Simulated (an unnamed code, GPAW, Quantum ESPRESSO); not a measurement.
# Bands by layer and vacuum level of the (311) face of fcc Al (9-atom slab), part 6 of 7

Wanted: the bands by layer, the work function or ionisation potential, and valence spectra of the (311) face of fcc Al (9-atom slab).

unnamed code, Quantum ESPRESSO 7.5 and GPAW 26.7.0; DFT, LDA, plane-wave PAW, default files, scalar-relativistic (the session's first sound run).

So far, work function, upper face (eV): step 3 (relaxing the atoms, LDA) 4.48; step 4 (bands by layer, LDA) 4.47; step 6 (Quantum ESPRESSO: planar potential) 4.48.

## (9) The same cell in GPAW

This step: DFT, LDA, PAW datasets of GPAW, plane waves, scalar-relativistic (GPAW 26.7.0).

GPAW, with its own PAW datasets and plane waves, is a further check on the main run's cell.

The input, run.py:

```python
import json
import numpy as np
from ase import Atoms
from ase.parallel import paropen
from gpaw import GPAW, PW, FermiDirac, Mixer, MixerDif, setup_paths

atoms = Atoms(['Al', 'Al', 'Al', 'Al', 'Al', 'Al', 'Al', 'Al', 'Al'],
              cell=[[2.863507, -0.0, 0.0], [-4.29526, 4.748589, 0.0], [0.0, 0.0, 25.768027]],
              scaled_positions=[[0.640218, 0.760145, 0.683902], [0.455842, 0.303895, 0.642601], [0.274565, 0.84971, 0.591703], [0.090909, 0.393939, 0.547384], [0.909091, 0.939394, 0.5], [0.727273, 0.484848, 0.452616], [0.543617, 0.029078, 0.408297], [0.362339, 0.574893, 0.357399], [0.177964, 0.118643, 0.316098]],
              pbc=(True, True, True))
params = dict(mode=PW(420),
              xc='LDA',
              kpts={'size': (18, 18, 1), 'gamma': True},
              occupations=FermiDirac(0.05),
              nbands=-11,
              maxiter=200,
              txt='gs.txt',
              mixer=Mixer(0.05, 8, 80))
atoms.calc = calc = GPAW(**params)
atoms.get_potential_energy()
ef = calc.get_fermi_level()
nk, ns = len(calc.get_ibz_k_points()), calc.get_number_of_spins()
out = dict(free=atoms.get_potential_energy(force_consistent=True), ef=ef, nel=calc.get_number_of_electrons(), cell=atoms.cell[:], frac=atoms.get_scaled_positions(wrap=False),
           eig=[[calc.get_eigenvalues(k, s) for k in range(nk)] for s in range(ns)], forces=atoms.get_forces(apply_constraint=False))
out['v'] = calc.get_electrostatic_potential().mean(axis=(0, 1))
out['site_potential'] = calc.get_atomic_electrostatic_potentials()
dos = calc.dos(shift_fermi_level=False)
e = ef + np.arange(-30, 12, 0.05)
out['e'], out['dos'] = e - ef, dos.raw_dos(e, width=0.15)
kpts = [[0.5, 0.0, 0.0], [0.464286, 0.0, 0.0], [0.428571, 0.0, 0.0], [0.392857, 0.0, 0.0], ..., [0.45, -0.45, 0.0]]  # list cut here
bands = calc.fixed_density(kpts=kpts, symmetry='off', txt='bands.txt', convergence={'bands': -2})
out['band_e'] = [[bands.get_eigenvalues(k, s) for k in range(len(kpts))] for s in range(ns)]
bands.write('bands.gpw', mode='all')
with paropen('out.json', 'w') as f:
    json.dump(out, f, default=lambda a: a.tolist())
```

The run is started by

```bash
$ OMP_NUM_THREADS=1 mpirun -n 4 gpaw python run.py > run.log
```

Numbers of over 12 decimals in the logs are rounded to 6 here.

The log of the run:

```text
__  _  _
 | _ |_)|_||  |
 |__||  | ||/\| - 26.7.0

units:  Angstrom and eV
cores:  4
OpenMP: True

Versions:

Paths:

Git-hashes:

OMP_NUM_THREADS: 1

Environment variables:
  GPAW_CPUPY:          False
  GPAW_DEBUG:          False
  GPAW_MPI_BACKEND:    cgpaw
  GPAW_MPI_OPTIONS:    None
  GPAW_NO_C_EXTENSION: False
  GPAW_NO_GPU_MPI:     False
  GPAW_TRACE:          False
  GPAW_USE_GPUS:       False

Input parameters:
  mode=PW(ecut=420.0),
  kpts=MonkhorstPack(size=(18, 18, 1), gamma=True),
  maxiter=200,
  mixer=Pulay(name='pulay', nmaxold=8, beta=0.05, weight=80, sigma=0.015, g_ss=None),
  nbands=-11,
  occupations=Occupations(name='fermi-dirac', width=0.05, fixmagmom=False),
  xc=XC(name='LDA')

Diagonalizing LCAO Hamiltonian
Converting LCAO to pw mode

             Al

         Al    Al

            All

               Al

            Al   Al

              Al

Atoms  # Å, Bohr magnetons
|   | symbol |         x |        y |         z |    initial magnetic moments |
|---|--------|-----------|----------|-----------|-----------------------------|
| 0 |     Al | -1.431752 | 3.609616 | 17.622805 | ( 0.0000,  0.0000,  0.0000) |
| 1 |     Al | -0.000001 | 1.443072 | 16.558560 | ( 0.0000,  0.0000,  0.0000) |
| 2 |     Al | -2.863507 | 4.034924 | 15.247019 | ( 0.0000,  0.0000,  0.0000) |
| 3 |     Al | -1.431752 | 1.870654 | 14.105006 | ( 0.0000,  0.0000,  0.0000) |
| 4 |     Al | -1.431753 | 4.460796 | 12.884014 | ( 0.0000,  0.0000,  0.0000) |
| 5 |     Al |  0.000003 | 2.302344 | 11.663021 | ( 0.0000,  0.0000,  0.0000) |
| 6 |     Al |  1.431754 | 0.138079 | 10.521008 | ( 0.0000,  0.0000,  0.0000) |
| 7 |     Al | -1.431755 | 2.729931 |  9.209467 | ( 0.0000,  0.0000,  0.0000) |
| 8 |     Al | -0.000001 | 0.563387 |  8.145222 | ( 0.0000,  0.0000,  0.0000) |

Unit cell  # Å
| periodic |         x |         y |         z |   lengths |     angles |
|----------|-----------|-----------|-----------|-----------|------------|
|      yes |  2.863507 | -0.000000 |  0.000000 |  2.863507 |  90.000000 |
|      yes | -4.295260 |  4.748589 |  0.000000 |  6.402996 |  90.000000 |
|      yes |  0.000000 |  0.000000 | 25.768027 | 25.768027 | 132.130412 |

Number of symmetries: 1
Symmetry operations  # r_c * U_cc + t_c -> r_c
|   | kind |            matrix            |
|---|------|------------------------------|
| 0 |  E   |  1, 0, 0,  0, 1, 0,  0, 0, 1 |

BZ-sampling:
  Number of BZ points: 324
  Number of IBZ points: 164

  Monkhorst-Pack size: [18, 18, 1]
  Monkhorst-Pack shift: [0.027778, 0.027778, 0.0]

K-points  # in reciprocal-cell coordinates
|     |                                coordinates |     weight |
|-----|--------------------------------------------|------------|
|   0 | ( -0.00000000,  -0.00000000,   0.00000000) | 0.00308642 |
|   1 | ( -0.00000000,   0.05555556,   0.00000000) | 0.00617284 |
|   2 | ( -0.00000000,   0.11111111,   0.00000000) | 0.00617284 |
|   3 | ( -0.00000000,   0.16666667,   0.00000000) | 0.00617284 |
|   4 | ( -0.00000000,   0.22222222,   0.00000000) | 0.00617284 |
|   5 | ( -0.00000000,   0.27777778,   0.00000000) | 0.00617284 |
|   6 | ( -0.00000000,   0.33333333,   0.00000000) | 0.00617284 |
|   7 | ( -0.00000000,   0.38888889,   0.00000000) | 0.00617284 |
|   8 | ( -0.00000000,   0.44444444,   0.00000000) | 0.00617284 |
|   9 | ( -0.00000000,   0.50000000,   0.00000000) | 0.00308642 |
| ... |                                            |            |
| 163 | (  0.50000000,   0.50000000,   0.00000000) | 0.00308642 |

Plane wave coefficients: 6894
Cutoff: 420.0 eV

Spin-components: 1 (collinear spins)
Bands:           24
Projectors:      45
Spin-degeneracy: 2
Datatype:        complex128

  Storage: CPU
  Wave functions: 432_078_336 bytes (108_019_584 per core)
  Projectors: 414_075_072 bytes (103_518_768 per core)

Parallelization:
  kpt:    4
  domain: 1
  band:   1

Density:
  Valence electrons: 27.0
  Components: 1
  Grid points: [ 14  32 125]
  Charge: 0.0  # |e|

Potential:
  Grid points: [ 14  32 125]

species:
  Al:
    name:    Aluminium
    Z:       13.0
    valence: 3
    core:    10
    charge:  0.0  # [|e|]
    file:    Al.LDA.gz
    compensation charges:
      type: gauss
      rc: 0.34  # [Å]
      lmax: 2
    cutoffs:
      filter: 1.91  # [Å]
      core: 2.36  # [Å]
    projectors
    | kind |    occ | energy [eV] | rcut [Å] |
    |------|--------|-------------|----------|
    |   3s |  2.000 |      -7.830 |    1.085 |
    |   3p |  1.000 |      -2.783 |    1.085 |
    |    s |        |      19.382 |    1.085 |
    |    p |        |      24.428 |    1.085 |
    |    d |        |       0.000 |    1.085 |

    Using partial waves for Al as LCAO basis

Reference energy: -59205.791766  # eV

eigensolver:
  PPCG
  Converge bands: occupied
  niter=2

density mixing:
  Pulay-Mixer
  Linear mixing parameters: 0.05
  Old densities: 8
  Fourier metric: weight=80, sigma=0.015

occupation numbers:
  Fermi-Dirac:
    width: 0.0500  # eV

poisson solver:
  ecut: 3360.0  # eV

xc functional:
  name: None

convergence criteria:
- Maximum [total energy] change in last 3 cyles: 0.0005 eV / valence electron
- Maximum integral of absolute [dens]ity change: 0.0001 electrons / valence electron
- Maximum integral of absolute [eigenst]ate change: 4e-08 eV^2 / valence electron
maximum number of iterations: 200

SCF iterations
|iter     |      energy | eigst |  dens |
|---------|-------------|-------|-------|
|iter:   1|  -36.037954 | -0.10 |       |
|iter:   2|  -35.804097 | -1.53 | -0.90 |
|iter:   3|  -35.735314 | -2.44 | -0.96 |
|iter:   4|  -35.638222 | -2.43 | -1.01 |
|iter:   5|  -35.627153 | -3.07 | -1.21 |
|iter:   6|  -35.618738 | -3.08 | -1.36 |
|iter:   7|  -35.617947c| -3.72 | -1.85 |
|iter:   8|  -35.616209c| -4.03 | -2.03 |
|iter:   9|  -35.613736c| -4.39 | -2.27 |
|iter:  10|  -35.613500c| -4.83 | -2.56 |
|iter:  11|  -35.613531c| -5.41 | -2.93 |
|iter:  12|  -35.613524c| -5.70 | -3.14 |
|iter:  13|  -35.613523c| -6.16 | -3.64 |
|iter:  14|  -35.613524c| -6.42 | -3.69 |
|iter:  15|  -35.613524c| -6.80 | -3.88 |
|iter:  16|  -35.613524c| -7.00 | -3.93 |
|iter:  17|  -35.613524c| -7.37 | -4.53c|
|iter:  18|  -35.613524c| -7.64c| -4.54c|

Converged in 18 steps
Energy contributions relative to reference atoms: (reference = -59205.791766)

Energy contributions:
  Kinetic:          33.531069
  Coulomb:         -19.012478
  Zero:             -0.031505
  External:          0.000000
  Xc:              -50.085597
  Entropy:          -0.030027
  Spinorbit:         0.000000
  ----------------------------
  Free energy:     -35.628538
  Extrapolated:    -35.613524

dipole moment: (-1.802709, -1.399703, -0.000052)  # |e|*Ang

Fermi level: 0.403
Eigenvalues  # (at kpt = [-0.000, -0.000, 0.000])
| band index |      eig [eV] | occ [0-2] |
|------------|---------------|-----------|
|          0 |       -10.430 |     2.000 |
|        ... |               |           |
|          7 |        -3.228 |     2.000 |
|          8 |        -3.124 |     2.000 |
|          9 |        -2.562 |     2.000 |
|         10 |        -1.992 |     2.000 |
|         11 |        -1.595 |     2.000 |
|         12 |        -0.394 |     2.000 |
|         13 |        -0.344 |     2.000 |
|         14 |         0.030 |     1.999 |
|         15 |         1.520 |     0.000 |
|         16 |         2.010 |     0.000 |
|         17 |         2.743 |     0.000 |
|         18 |         3.961 |     0.000 |
|         19 |         4.135 |     0.000 |
|         20 |         4.336 |     0.000 |
|         21 |         4.914 |     0.000 |
|         22 |         5.043 |     0.000 |
|         23 |         6.326 |     0.000 |

No gap
No difference between direct/indirect transitions

Forces  # eV/Ang
|        x |        y |        z |
|----------|----------|----------|
| -0.00000 | -0.01346 | -0.02852 |  # Al   0
|  0.00000 |  0.02262 |  0.02380 |  # Al   1
|  0.00000 | -0.00697 | -0.01314 |  # Al   2
| -0.00000 |  0.00210 | -0.04401 |  # Al   3
|  0.00000 | -0.00001 |  0.00008 |  # Al   4
| -0.00000 | -0.00208 |  0.04410 |  # Al   5
|  0.00000 |  0.00696 |  0.01310 |  # Al   6
|  0.00000 | -0.02262 | -0.02395 |  # Al   7
|  0.00000 |  0.01346 |  0.02836 |  # Al   8

  Forces:   1.258  # ╸

Max RSS: 512.047  # MiB
```

Numbers from this step:

- free energy: -35.63 eV
- Fermi energy: 0.4026 eV
- work function, upper face: 4.467 eV
- work function, lower face: 4.467 eV
- DOS at the Fermi level: 3.66 states/eV/cell

A(k,E), total over k along the path and E. Zero: Fermi level.

Ten even steps from '_' (0.05 eV⁻¹) to '@' (5.03 eV⁻¹), each cell a mean:
```
++==::..--##--::--::--++==--==++++----==++==::----::**++**++
==++==__..::....::..++--==##++####++..::==::..::::..--++==--
::++--++----::--::....--::==++--++==::..--..::::::==++##++==
--==::..==++::--__==....__--**++**++==--__::::..__..==++--::
====------++==......--__..::**++**::--------....::..--****==
**--::::--..==::--::==::==**==@@++----....--==----------++++
==--==--==----==++==--..--++++++**++++--__::--++++====%%--==
::==--**--__--::::==--__..--++**--==::..----::::::::--======
==::..--::--..--::....--::==****==::..______::..::..++--++--
##::----..__++==----::..==++**%%==--..::----==--::++..--==##
====--::::----==--++::::..++**##++__--==__::**====--====--==
++====..__..__--==::::__**%%==--::==__..::::..--++++..::****
::::++++--..__--++--..--..::++..--..::__..__..**--..::::--::
**++::..__::::..::..____--::::____::..__..__::..++==--::##++
::--::....::++--++----..__==..::--....--::==--++::--::--::..
::##==..::::__--==--::::....____--::----__::::==**==--::..--
++::::++--__..::..--..__**==..__..==::__--__--..______::__==
------....--::::__....--..::::____............______::__::::
==::==::--==--____..--..::::__::..::::------..____........==
..::--++--::--::__..==--__::..__::==----..==--__..::____..__
__..----==--__..--::--..==__::..____==..::::..--::____..::..
______==..::__________::____..::..__..--==__________::..::__
```
Columns: k along the path (Å⁻¹) from 0 to 5.27 (not evenly spaced); rows upwards: E (eV) from -7.7 to 1.92.

Peaks of A(k,E) at the labelled points: for each region the eleven nearest the zero at most, each over 6 % of that point's highest, and the highest may be left out; weight and spread sum the levels within three half widths or 0.3 eV, so near peaks share levels. Peaks of the spectral function, the first 40 of 144 rows:

| point | weight on | E (eV) | A (1/eV) | weight near the peak | rms spread of levels (eV) |
| --- | --- | --- | --- | --- | --- |
| (½,0) | total | -3.02 | 5.994 | 2 | 0.05 |
| (½,0) | total | -2.96 | 6.019 | 2 | 0.05 |
| (½,0) | total | -2.3 | 9.662 | 3 | 0.047 |
| (½,0) | total | -1.72 | 4.316 | 1 | 0 |
| (½,0) | total | -0.68 | 5.688 | 2 | 0.058 |
| (½,0) | total | -0.6 | 5.813 | 2 | 0.058 |
| (½,0) | total | -0.24 | 7.641 | 2 | 0.024 |
| (½,0) | total | 1.12 | 7.294 | 2 | 0.028 |
| (½,0) | total | 1.6 | 4.528 | 2 | 0.144 |
| (½,0) | total | 1.88 | 4.371 | 2 | 0.144 |
| (½,0) | top | -5.2 | 2.64 | 0.834 | 0.042 |
| (½,0) | top | -3.94 | 2.702 | 0.692 | 0.013 |
| (½,0) | top | -2.94 | 1.51 | 0.448 | 0.048 |
| (½,0) | top | -2.3 | 3.383 | 1.075 | 0.048 |
| (½,0) | top | -1.72 | 1.689 | 0.396 | 0 |
| (½,0) | top | -0.6 | 2.017 | 0.649 | 0.058 |
| (½,0) | top | -0.24 | 2.905 | 0.766 | 0.024 |
| (½,0) | top | 1.12 | 2.504 | 0.684 | 0.028 |
| (½,0) | top | 1.6 | 1.747 | 0.778 | 0.144 |
| (½,0) | top | 1.88 | 1.699 | 0.778 | 0.144 |
| (½,0) | middle | -5.2 | 1.102 | 0.332 | 0.042 |
| (½,0) | middle | -3.94 | 2.432 | 0.617 | 0.013 |
| (½,0) | middle | -3.02 | 3.466 | 1.103 | 0.049 |
| (½,0) | middle | -2.3 | 2.896 | 0.85 | 0.043 |
| (½,0) | middle | -1.72 | 0.938 | 0.209 | 0 |
| (½,0) | middle | -0.7 | 2.178 | 0.702 | 0.057 |
| (½,0) | middle | -0.24 | 1.832 | 0.469 | 0.024 |
| (½,0) | middle | 1.12 | 2.286 | 0.632 | 0.028 |
| (½,0) | middle | 1.6 | 1.032 | 0.443 | 0.144 |
| (½,0) | middle | 1.88 | 0.973 | 0.443 | 0.144 |
| Γ | total | -3.6 | 5.829 | 2 | 0.052 |
| Γ | total | -3.56 | 5.826 | 2 | 0.052 |
| Γ | total | -2.96 | 4.257 | 1 | 0 |
| Γ | total | -2.4 | 4.275 | 1 | 0 |
| Γ | total | -2 | 4.245 | 1 | 0 |
| Γ | total | -0.78 | 7.407 | 2 | 0.025 |
| Γ | total | -0.38 | 4.324 | 1 | 0 |
| Γ | total | 1.12 | 4.146 | 1 | 0 |
| Γ | total | 1.6 | 4.143 | 1 | 0 |
| Γ | top | -4.44 | 1.443 | 0.399 | 0.033 |

The planar mean, electrostatic potential oscillates, so the rows of the table below give means over windows of 1.24 Å about each position, cut where the curve ends. Its maxima inside the range that stand out by 2 % of the span (Å: eV): 8.7: -7.09, 9.9: -4.79, 11.1: -6.40, 12.3: -5.61, 13.5: -5.61, 14.6: -6.40, 15.9: -4.79, 17.1: -7.09. Its minima: 8.2: -8.03, 9.2: -8.48, 10.5: -8.20, 11.6: -8.38, 12.9: -8.18, 14.1: -8.38, 15.3: -8.20, 16.6: -8.48, 17.5: -8.03.

From the Fermi level. Table of planar mean, electrostatic potential by z; means over each step:

z (Å), planar mean, electrostatic potential (eV) and a bar from the least value:
```
     0.62       4.47 ##############################
     1.86       4.47 ##############################
     3.10       4.47 ##############################
     4.34       4.46 ##############################
     5.58       4.39 ##############################
     6.82       2.91 ##########################
     8.06      -5.64 #####
     9.30      -6.98 #
    10.54      -6.88 ##
    11.78      -7.05 #
    13.02      -6.84 ##
    14.26      -7.22 #
    15.50      -6.55 ##
    16.74      -7.48 
    17.98      -3.81 #########
    19.22       3.63 ############################
    20.46       4.43 ##############################
    21.70       4.46 ##############################
    22.94       4.47 ##############################
    24.18       4.47 ##############################
    25.42       4.47 ##############################
```

The DOS has structure finer than the step of the table below, so its rows give means over 0.5 eV, whole bins alone (the curve runs from -12.1 to 2 eV). Peaks (eV: height): -4.50: 3.26, -2.20: 4.07, -1.50: 4.04, -0.20: 4.64, 0.50: 4.24, 1.10: 4.70, 1.80: 5.08.

DOS against E, zero at the Fermi level; means over each step:

E (eV), DOS (states/eV/cell) and a bar:
```
    -11.5       0.00 
    -11.0       0.12 #
    -10.5       0.56 ####
    -10.0       0.87 ######
     -9.5       1.18 ########
     -9.0       1.19 ########
     -8.5       1.64 ###########
     -8.0       1.87 #############
     -7.5       1.67 ###########
     -7.0       2.09 ##############
     -6.5       2.52 #################
     -6.0       2.17 ###############
     -5.5       2.45 #################
     -5.0       2.61 ##################
     -4.5       3.08 #####################
     -4.0       2.80 ###################
     -3.5       3.00 #####################
     -3.0       3.39 #######################
     -2.5       3.61 #########################
     -2.0       3.50 ########################
     -1.5       3.67 #########################
     -1.0       3.56 ########################
     -0.5       4.29 #############################
      0.0       3.92 ###########################
      0.5       3.99 ###########################
      1.0       4.02 ############################
      1.5       4.38 ##############################
```

Levels are drawn here with a half width of 0.08 eV, so heights of A(k,E) don't compare between steps with other widths.

## (10) One cell, several programs

Each program ran the same cell and functional with its own potentials and basis. Levels are from each run's zero of energy.

```csv
quantity,unnamed code,QE,GPAW
"work function, upper face (eV)",4.47,4.48,4.47
"level at (½,0) (eV)",-0.70,-0.70,-0.70
"level at (½,0) (eV)",-0.59,-0.59,-0.59
"level at (½,0) (eV)",-0.26,-0.26,-0.26
"level at (½,0) (eV)",-0.21,-0.21,-0.21
level at Γ (eV),-0.80,-0.80,-0.80
level at Γ (eV),-0.74,-0.75,-0.75
level at Γ (eV),-0.37,-0.37,-0.37
level at Γ (eV),1.12,1.12,1.12
"level at (0,½) (eV)",-1.57,-1.59,-1.58
"level at (0,½) (eV)",-0.80,-0.80,-0.80
"level at (0,½) (eV)",1.14,1.15,1.14
"level at (0,½) (eV)",1.58,1.59,1.58
```

(Continued in part 7 of 7.)

[Logs are printed without paths, hosts, clocks, repeated set-up lines and the standing remarks that a program may print on its own settings, such as how far it seeks lower states.]

[Hosts, paths, dates, database ids (printed as entryN), source tags and the programs' standing remarks are cut or masked in the printed files.]

[Maps of the electrostatic potential energy from the unnamed code leave out the sawtooth potential of an applied field or a dipole correction, so their vacuum need not be flat; work functions include it.]
